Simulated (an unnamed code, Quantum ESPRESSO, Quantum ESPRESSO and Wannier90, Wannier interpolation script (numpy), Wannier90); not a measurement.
# Spin Hall response of TiAu

Wanted: a Wannier model of TiAu with spin–orbit coupling and its spin Hall conductivity.

Calculated with Quantum ESPRESSO and Wannier90; PBE, plane waves, spinors with spin–orbit coupling; Wannier interpolation.

**1. Starting point**

The structure is tetragonal, space group P4/nmm (No. 129). Conventional cell: a = 3.322 Å, b = 3.322 Å, c = 6.103 Å, α = 90.00°, β = 90.00°, γ = 90.00°. Ti has 5 Au at 2.72 to 3.03 Å and 4 Ti at 2.87 Å nearest. Nearest to Au lie 5 Ti at 2.72 to 3.03 Å and 4 Au at 2.90 Å. Farther neighbours are not listed.

The cell is taken from the Materials Project. The cell comes from a database of computed structures and need not be a phase that has been made.

**2. SCF on spinors**

Without spin–orbit coupling the spin Hall conductivity of a non-magnetic crystal vanishes, so the run uses two-component states. It also sets the energy scale for the windows of the Wannier step.

scf.in

```
&control
  calculation = 'scf', prefix = 'w', outdir = './tmp', pseudo_dir = './pseudo'
/
&system
  ibrav = 0, nat = 4, ntyp = 2
  ecutwfc = 63
  occupations = 'smearing', smearing = 'fd', degauss = 0.003675
  nbnd = 107
  noncolin = .true., lspinorb = .true.
/
&electrons
  conv_thr = 1e-09, mixing_beta = 0.4, mixing_mode = 'plain', electron_maxstep = 100
/
CELL_PARAMETERS angstrom
 3.32226218 0.00000000 0.00000000
 0.00000000 3.32226218 0.00000000
 0.00000000 0.00000000 6.10292196
ATOMIC_SPECIES
 Ti 1.0 Ti.upf
 Au 1.0 Au.upf
ATOMIC_POSITIONS crystal
 Ti 0.00000000 0.50000000 0.86449885
 Ti 0.50000000 0.00000000 0.13550115
 Au 0.00000000 0.50000000 0.36034485
 Au 0.50000000 0.00000000 0.63965515
K_POINTS automatic
 5 5 3 0 0 0
```

Started as:

```
$ OMP_NUM_THREADS=1 mpirun -n 4 pw.x -nk 4 -in scf.in > scf.out
```

Log:

```text
[excerpt: banner, timings and solver notes left out]
Program PWSCF v.7.5 starts
     bravais-lattice index     =            0
     lattice parameter (alat)  =       6.2782  a.u.
     unit-cell volume          =     454.5715 (a.u.)^3
     number of atoms/cell      =            4
     number of atomic types    =            2
     number of electrons       =        62.00
     number of Kohn-Sham states=          107
     kinetic-energy cutoff     =      63.0000  Ry
     charge density cutoff     =     252.0000  Ry
     scf convergence threshold =      1.0E-09
     mixing beta               =       0.4000
     number of iterations used =            8  plain     mixing
     Exchange-correlation= PBE
                           (   1   4   3   4   0   0   0)
     Non magnetic calculation with spin-orbit
     celldm(1)=   6.278166  celldm(2)=   0.000000  celldm(3)=   0.000000
     celldm(4)=   0.000000  celldm(5)=   0.000000  celldm(6)=   0.000000
     crystal axes: (cart. coord. in units of alat)
               a(1) = (   1.000000   0.000000   0.000000 )
               a(2) = (   0.000000   1.000000   0.000000 )
               a(3) = (   0.000000   0.000000   1.836978 )
     reciprocal axes: (cart. coord. in units 2 pi/alat)
               b(1) = (  1.000000  0.000000  0.000000 )
               b(2) = (  0.000000  1.000000  0.000000 )
               b(3) = (  0.000000  0.000000  0.544372 )
     PseudoPot. # 1 for Ti read from file:
     ./pseudo/Ti.upf
     Pseudo is Norm-conserving + core correction, Zval = 12.0
     Generated using ONCVPSP code by D. R. Hamann
     PseudoPot. # 2 for Au read from file:
     ./pseudo/Au.upf
     Pseudo is Norm-conserving + core correction, Zval = 19.0
     Generated using ONCVPSP code by D. R. Hamann
     atomic species   valence    mass     pseudopotential
     Ti               12.00     1.00000     Ti( 1.00)
     Au               19.00     1.00000     Au( 1.00)
     16 Sym. Ops., with inversion, found ( 8 have fractional translation)
   Cartesian axes
     site n.     atom                  positions (alat units)
         1        Ti     tau(   1) = (   0.0000000   0.5000000   1.5880652  )
         2        Ti     tau(   2) = (   0.5000000   0.0000000   0.2489126  )
         3        Au     tau(   3) = (   0.0000000   0.5000000   0.6619455  )
         4        Au     tau(   4) = (   0.5000000   0.0000000   1.1750323  )
     number of k points=    12  Fermi-Dirac smearing, width (Ry)=  0.0037
                       cart. coord. in units 2pi/alat
[... cut ...]
    16.7350  16.7350  16.8086  16.8086  17.1278  17.1278  17.5392  17.5392
    18.9771  18.9771  19.2841  19.2841  19.5673  19.5673  19.6139  19.6139
    20.1035  20.1035  20.3609  20.3609  21.5830  21.5830  22.2122  22.2122
    23.3110  23.3110  24.2107  24.2107  25.5548  25.5548  26.0731  26.0731
    26.6500  26.6500  26.8218  26.8218  28.0726  28.0726  28.2429  28.2429
    31.6447  31.6447  31.7403  31.7403  33.2201  33.2201  35.1621  35.1621
    38.0204  38.0204  38.9648
          k = 0.4000 0.4000 0.1815 (  3840 PWs)   bands (ev):
   -88.4000 -88.4000 -88.3990 -88.3990 -52.0703 -52.0703 -52.0678 -52.0678
   -39.4211 -39.4211 -39.4121 -39.4121 -35.5767 -35.5767 -35.5507 -35.5507
   -35.5229 -35.5229 -35.4968 -35.4968 -16.1746 -16.1746 -16.1522 -16.1522
   -15.5977 -15.5977 -15.5215 -15.5215 -15.4343 -15.4343 -15.3749 -15.3749
    11.0598  11.0598  11.1793  11.1793  11.3872  11.3872  11.4413  11.4413
    12.6570  12.6570  13.0351  13.0351  13.3785  13.3785  13.6000  13.6000
    13.9128  13.9128  14.3666  14.3666  14.6864  14.6864  15.3185  15.3185
    16.3284  16.3284  16.7767  16.7767  16.9663  16.9663  17.0898  17.0898
    19.1272  19.1272  19.2096  19.2096  19.4922  19.4922  19.9757  19.9757
    20.0672  20.0672  21.3094  21.3094  21.4877  21.4877  21.6507  21.6507
    23.4312  23.4312  23.6474  23.6474  25.1316  25.1316  26.5481  26.5481
    26.7792  26.7792  28.3945  28.3945  28.9430  28.9430  29.4850  29.4850
    30.9212  30.9212  31.1572  31.1572  32.2280  32.2280  33.4285  33.4285
    38.3203  38.3203  38.7107
     the Fermi energy is    17.6058 ev
!    total energy              =    -828.33782335 Ry
     estimated scf accuracy    <          4.5E-10 Ry
     smearing contrib. (-TS)   =      -0.00187577 Ry
     internal energy E=F+TS    =    -828.33594758 Ry
     The total energy is F=E-TS. E is the sum of the following terms:
     one-electron contribution =    -273.72144329 Ry
     hartree contribution      =     164.74038495 Ry
     xc contribution           =    -136.23451738 Ry
     ewald contribution        =    -583.12037187 Ry
     convergence has been achieved in  11 iterations
     XML data file, charge density, pseudopotentials, collected wavefunctions
     Called by init_run:
     Called by electrons:
     Called by c_bands:
     Called by *egterg:
     Called by h_psi:
                                        0.00s GPU  (     129 calls)
     General routines
     Parallel routines
=------------------------------------------------------------------------------=
   JOB DONE.
=------------------------------------------------------------------------------=
=------------------------------------------------------------------------------=
   JOB DONE.
=------------------------------------------------------------------------------=
```

It took 51 s on 4 MPI ranks of Arm Neoverse V1, shared host; 3.4 min of CPU time.

Read from the output:

| Property | Result |
| --- | --- |
| Fermi energy | 17.61 eV |

The run, held to time reversal, converged; its Fermi energy lies at 17.61 eV on this program's zero.

**3. Reference path**

A path that lies mostly off the mesh serves as the test of the interpolation.

bands.in

```
&control
  calculation = 'bands', prefix = 'w', outdir = './tmp', pseudo_dir = './pseudo', verbosity = 'low'
/
&system
  ibrav = 0, nat = 4, ntyp = 2
  ecutwfc = 63
  occupations = 'smearing', smearing = 'fd', degauss = 0.003675
  nbnd = 107
  noncolin = .true., lspinorb = .true.
/
&electrons
  conv_thr = 1e-09, mixing_beta = 0.4, mixing_mode = 'plain', electron_maxstep = 100, diago_full_acc = .true.
/
CELL_PARAMETERS angstrom
 3.32226218 0.00000000 0.00000000
 0.00000000 3.32226218 0.00000000
 0.00000000 0.00000000 6.10292196
ATOMIC_SPECIES
 Ti 1.0 Ti.upf
 Au 1.0 Au.upf
ATOMIC_POSITIONS crystal
 Ti 0.00000000 0.50000000 0.86449885
 Ti 0.50000000 0.00000000 0.13550115
 Au 0.00000000 0.50000000 0.36034485
 Au 0.50000000 0.00000000 0.63965515
K_POINTS crystal_b
6
 0.00000000 0.00000000 0.00000000 10
 0.00000000 0.50000000 0.00000000 10
 0.50000000 0.50000000 0.00000000 10
 0.00000000 0.00000000 0.00000000 10
 0.00000000 0.00000000 0.50000000 10
 0.00000000 0.50000000 0.50000000 10
```

Started as:

```
$ OMP_NUM_THREADS=1 mpirun -n 4 pw.x -nk 4 -in bands.in > bands.out
```

Log:

```text
[excerpt: banner, timings and solver notes left out]
[banner, memory and clock lines left out]
     bravais-lattice index     =            0
     lattice parameter (alat)  =       6.2782  a.u.
     unit-cell volume          =     454.5715 (a.u.)^3
     number of atoms/cell      =            4
     number of atomic types    =            2
     number of electrons       =        62.00
     number of Kohn-Sham states=          107
     kinetic-energy cutoff     =      63.0000  Ry
     charge density cutoff     =     252.0000  Ry
     Exchange-correlation= PBE
[...]
15.9169  15.9169  15.9169  15.9169  17.8329  17.8329  17.8329  17.8329
    18.3528  18.3528  18.3528  18.3528  19.1433  19.1433  19.1433  19.1433
    20.3222  20.3222  20.3222  20.3222  20.4837  20.4837  20.4837  20.4837
    26.1848  26.1848  26.1848  26.1848  28.0119  28.0119  28.0119  28.0119
    30.3278  30.3278  30.3278  30.3278  31.0154  31.0154  31.0154  31.0154
    31.5522  31.5522  31.5522  31.5522  32.6161  32.6161  32.6161  32.6161
    38.1545  38.1545  38.1545
     XML data file, pseudopotentials, collected wavefunctions
                                        0.00s GPU  (     487 calls)
                                        0.00s GPU  (     487 calls)
```

The job ended after 2.7 min (4 MPI ranks; 11 min of CPU time).

**4. States on the Wannier mesh**

This interface needs every point of a uniform mesh, without symmetry, and many empty states for the outer window.

nscf.in

```
&control
  calculation = 'nscf', prefix = 'w', outdir = './tmp', pseudo_dir = './pseudo', verbosity = 'low'
/
&system
  ibrav = 0, nat = 4, ntyp = 2
  ecutwfc = 63
  occupations = 'smearing', smearing = 'fd', degauss = 0.003675
  nbnd = 178
  noncolin = .true., lspinorb = .true.
  nosym = .true., noinv = .true.
/
&electrons
  conv_thr = 1e-09, mixing_beta = 0.4, mixing_mode = 'plain', electron_maxstep = 100, diago_full_acc = .true.
/
CELL_PARAMETERS angstrom
 3.32226218 0.00000000 0.00000000
 0.00000000 3.32226218 0.00000000
 0.00000000 0.00000000 6.10292196
ATOMIC_SPECIES
 Ti 1.0 Ti.upf
 Au 1.0 Au.upf
ATOMIC_POSITIONS crystal
 Ti 0.00000000 0.50000000 0.86449885
 Ti 0.50000000 0.00000000 0.13550115
 Au 0.00000000 0.50000000 0.36034485
 Au 0.50000000 0.00000000 0.63965515
K_POINTS crystal
48
 0.0000000000 0.0000000000 0.0000000000 0.02083333
 0.0000000000 0.0000000000 0.3333333333 0.02083333
 0.0000000000 0.0000000000 0.6666666667 0.02083333
 ... (the rest of the uniform mesh)
```

Started as:

```
$ OMP_NUM_THREADS=1 mpirun -n 4 pw.x -nk 4 -in nscf.in > nscf.out
```

Log:

```text
[excerpt: banner, timings and solver notes left out]
[banner, memory and clock lines left out]
     bravais-lattice index     =            0
     lattice parameter (alat)  =       6.2782  a.u.
     unit-cell volume          =     454.5715 (a.u.)^3
     number of atoms/cell      =            4
     number of atomic types    =            2
     number of electrons       =        62.00
     number of Kohn-Sham states=          178
     kinetic-energy cutoff     =      63.0000  Ry
     charge density cutoff     =     252.0000  Ry
[...]
48.6388  48.6388  49.6136  49.6136  51.2441  51.2441  51.3692  51.3692
    53.0797  53.0797  54.1419  54.1419  54.1936  54.1936  54.5148  54.5148
    54.8871  54.8871  55.9307  55.9307  56.1495  56.1495  56.3488  56.3488
    56.4888  56.4888  57.0559  57.0559  57.1747  57.1747  57.9204  57.9204
    58.4471  58.4471
     the Fermi energy is    17.6369 ev
     (compare with:    17.6058 eV, computed in scf)
     XML data file, pseudopotentials, collected wavefunctions
                                        0.00s GPU  (     460 calls)
                                        0.00s GPU  (     460 calls)
```

Elapsed: 5.5 min, on 4 MPI ranks; 22 min of CPU time.

**5. The interface to Wannier90**

Overlaps between neighbouring points give spreads and the position operator; the spin matrices serve the spin current.

pw2wan.in

```
&inputpp
  outdir = './tmp', prefix = 'w', seedname = 'w'
  write_mmn = .true., write_amn = .true., write_spn = .true., spn_formatted = .true.
/
```

Started as:

```
$ OMP_NUM_THREADS=1 mpirun -n 4 pw2wannier90.x -in pw2wan.in > pw2wannier90.out
```

Log:

```text
[excerpt: banner, timings and solver notes left out]
[banner, memory and clock lines left out]
     Reading nscf_save data
     ./tmp/w.save/
     IMPORTANT: XC functional enforced from input :
     Exchange-correlation= PBE
                           (   1   4   3   4   0   0   0)
     Any further DFT definition will be discarded
     Please, verify this is what you really want
     Reading collected, re-writing distributed wavefunctions
      Spin CASE ( non-collinear )
  Wannier mode is: standalone
  -----------------
  *** Reading nnkp
  -----------------
[...]
0.000000    0.500000    1.588067  1  1  1    1.000000
[... cut ...]
  *** Compute  A projections
  Number of local k points =       48
  AMN calculated
  ---------------
  *** Compute  M
  ---------------
  Number of local k points =       48
  MMN calculated
  ------------------
  *** Compute  Spin
  ------------------
  Number of local k points =       48
  SPIN calculated
  *** Orbital terms are not computed
  *** SHC terms are not computed
  ----------------
  *** Write bands
  ----------------
  *** Plot info is not printed
  *** Parity info is not printed
  ------------
  *** Stop pp
  ------------
     Internal routines:
     Internal routines:
```

Elapsed: 57 s, on 4 MPI ranks.

**6. Wannier90**

The subspace is chosen for smoothness across the zone with the frozen states kept; with no localisation steps the functions are the projections of the trial orbitals on that subspace.

w.win

```
num_wann = 72
num_bands = 146
exclude_bands = 1-32
dis_win_max = 57.32
dis_froz_max = 19.61
dis_num_iter = 40
dis_conv_tol = 1e-7
dis_mix_ratio = 0.8
num_iter = 0
conv_tol = 1e-6
conv_window = 4
num_print_cycles = 50
guiding_centres = true
spinors = true
spn_formatted = true
write_u_matrices = true
begin projections
f=0.000000,0.500000,0.864499:s;p;d
f=0.500000,0.000000,0.135501:s;p;d
f=0.000000,0.500000,0.360345:s;p;d
f=0.500000,0.000000,0.639655:s;p;d
end projections
begin unit_cell_cart
ang
 3.32226218 0.00000000 0.00000000
 0.00000000 3.32226218 0.00000000
 0.00000000 0.00000000 6.10292196
end unit_cell_cart
begin atoms_frac
Ti 0.00000000 0.50000000 0.86449885
Ti 0.50000000 0.00000000 0.13550115
Au 0.00000000 0.50000000 0.36034485
Au 0.50000000 0.00000000 0.63965515
end atoms_frac
mp_grid = 4 4 3
begin kpoints
 0.0000000000 0.0000000000 0.0000000000
 0.0000000000 0.0000000000 0.3333333333
 0.0000000000 0.0000000000 0.6666666667
 ... (the rest of the uniform mesh)
end kpoints
```

Started as:

```
$ OMP_NUM_THREADS=1 mpirun -n 4 wannier90.x w > wannier90.out
```

Log:

```text
[excerpt: banners, tables of k-points and intermediate centres left out]
                                    SYSTEM
                                    ------
                              Lattice Vectors (Ang)
                    a_1     3.322262   0.000000   0.000000
                    a_2     0.000000   3.322262   0.000000
                    a_3     0.000000   0.000000   6.102922
                   Unit Cell Volume:      67.36055  (Ang^3)
                        Reciprocal-Space Vectors (Ang^-1)
                    b_1     1.891237   0.000000   0.000000
                    b_2     0.000000   1.891237   0.000000
                    b_3     0.000000   0.000000   1.029537
 *----------------------------------------------------------------------------*
 |   Site       Fractional Coordinate          Cartesian Coordinate (Ang)     |
 +----------------------------------------------------------------------------+
 | ti   1   0.00000   0.50000   0.86450   |    0.00000   1.66113   5.27597    |
 | ti   2   0.50000   0.00000   0.13550   |    1.66113   0.00000   0.82695    |
 | au   1   0.00000   0.50000   0.36034   |    0.00000   1.66113   2.19916    |
 | au   2   0.50000   0.00000   0.63966   |    1.66113   0.00000   3.90377    |
 *----------------------------------------------------------------------------*
[... cut ...]
  WF centre and spread   54  ( -0.000000,  1.661131,  2.202617 )     0.77118551
  WF centre and spread   55  (  1.661131,  0.000000,  3.913296 )     1.79209120
  WF centre and spread   56  (  1.661131, -0.000000,  3.913296 )     1.79209120
  WF centre and spread   57  (  1.661131, -0.000000,  3.981916 )     1.95266560
  WF centre and spread   58  (  1.661131, -0.000000,  3.981916 )     1.95266560
  WF centre and spread   59  (  1.661131,  0.000000,  3.853583 )     1.91059998
  WF centre and spread   60  (  1.661131,  0.000000,  3.853583 )     1.91059998
  WF centre and spread   61  (  1.661131,  0.000000,  3.853583 )     1.91059998
  WF centre and spread   62  (  1.661131, -0.000000,  3.853583 )     1.91059998
  WF centre and spread   63  (  1.661131, -0.000000,  3.901599 )     0.80190731
  WF centre and spread   64  (  1.661131, -0.000000,  3.901599 )     0.80190731
  WF centre and spread   65  (  1.661131,  0.000000,  3.902293 )     0.78268045
  WF centre and spread   66  (  1.661131, -0.000000,  3.902293 )     0.78268045
  WF centre and spread   67  (  1.661131, -0.000000,  3.902293 )     0.78268045
  WF centre and spread   68  (  1.661131,  0.000000,  3.902293 )     0.78268045
  WF centre and spread   69  (  1.661131,  0.000000,  3.903151 )     0.80321577
  WF centre and spread   70  (  1.661131, -0.000000,  3.903151 )     0.80321577
  WF centre and spread   71  (  1.661131, -0.000000,  3.900305 )     0.77118551
  WF centre and spread   72  (  1.661131, -0.000000,  3.900305 )     0.77118551
  Sum of centres and spreads ( 59.800719, 59.800719,219.705191 )    95.96638681
         Spreads (Ang^2)       Omega I      =    55.525357910
        ================       Omega D      =     0.006224508
                               Omega OD     =    40.434804569
    Final Spread (Ang^2)       Omega Total  =    95.966386986
 Writing checkpoint file w.chk... done
 *---------------------------------------------------------------------------*
 |                               PLOTTING                                    |
 *---------------------------------------------------------------------------*
 *===========================================================================*
 *===========================================================================*
 All done: wannier90 exiting
```

Wannier90's subspace iteration was stopped at its cap, which is common practice; the check of the interpolation is the first test of the model.

This step gave:

```yaml
gauge_invariant_spread: 55.53 Å²
diagonal_spread: 0.006225 Å²
off_diagonal_spread: 40.43 Å²
total_spread: 95.97 Å²
```

[end of part 1 of 3]

[Logs and program files are shortened in this print: banners, set-up blocks, solver, clock and traceback lines can be left out without a mark of their own.]

[Logs are printed without paths, hosts, clocks, repeated set-up lines and the standing remarks that a program may print on its own settings, such as how far it seeks lower states.]

[Hosts, paths, dates, database ids (printed as entryN), source tags and the programs' standing remarks are cut or masked in the printed files.]

[Where a cell is said to come from a database of computed structures, the database is the Materials Project.]

[Lattice constants of own cells that a recipe calls measured were typed without a cited source.]
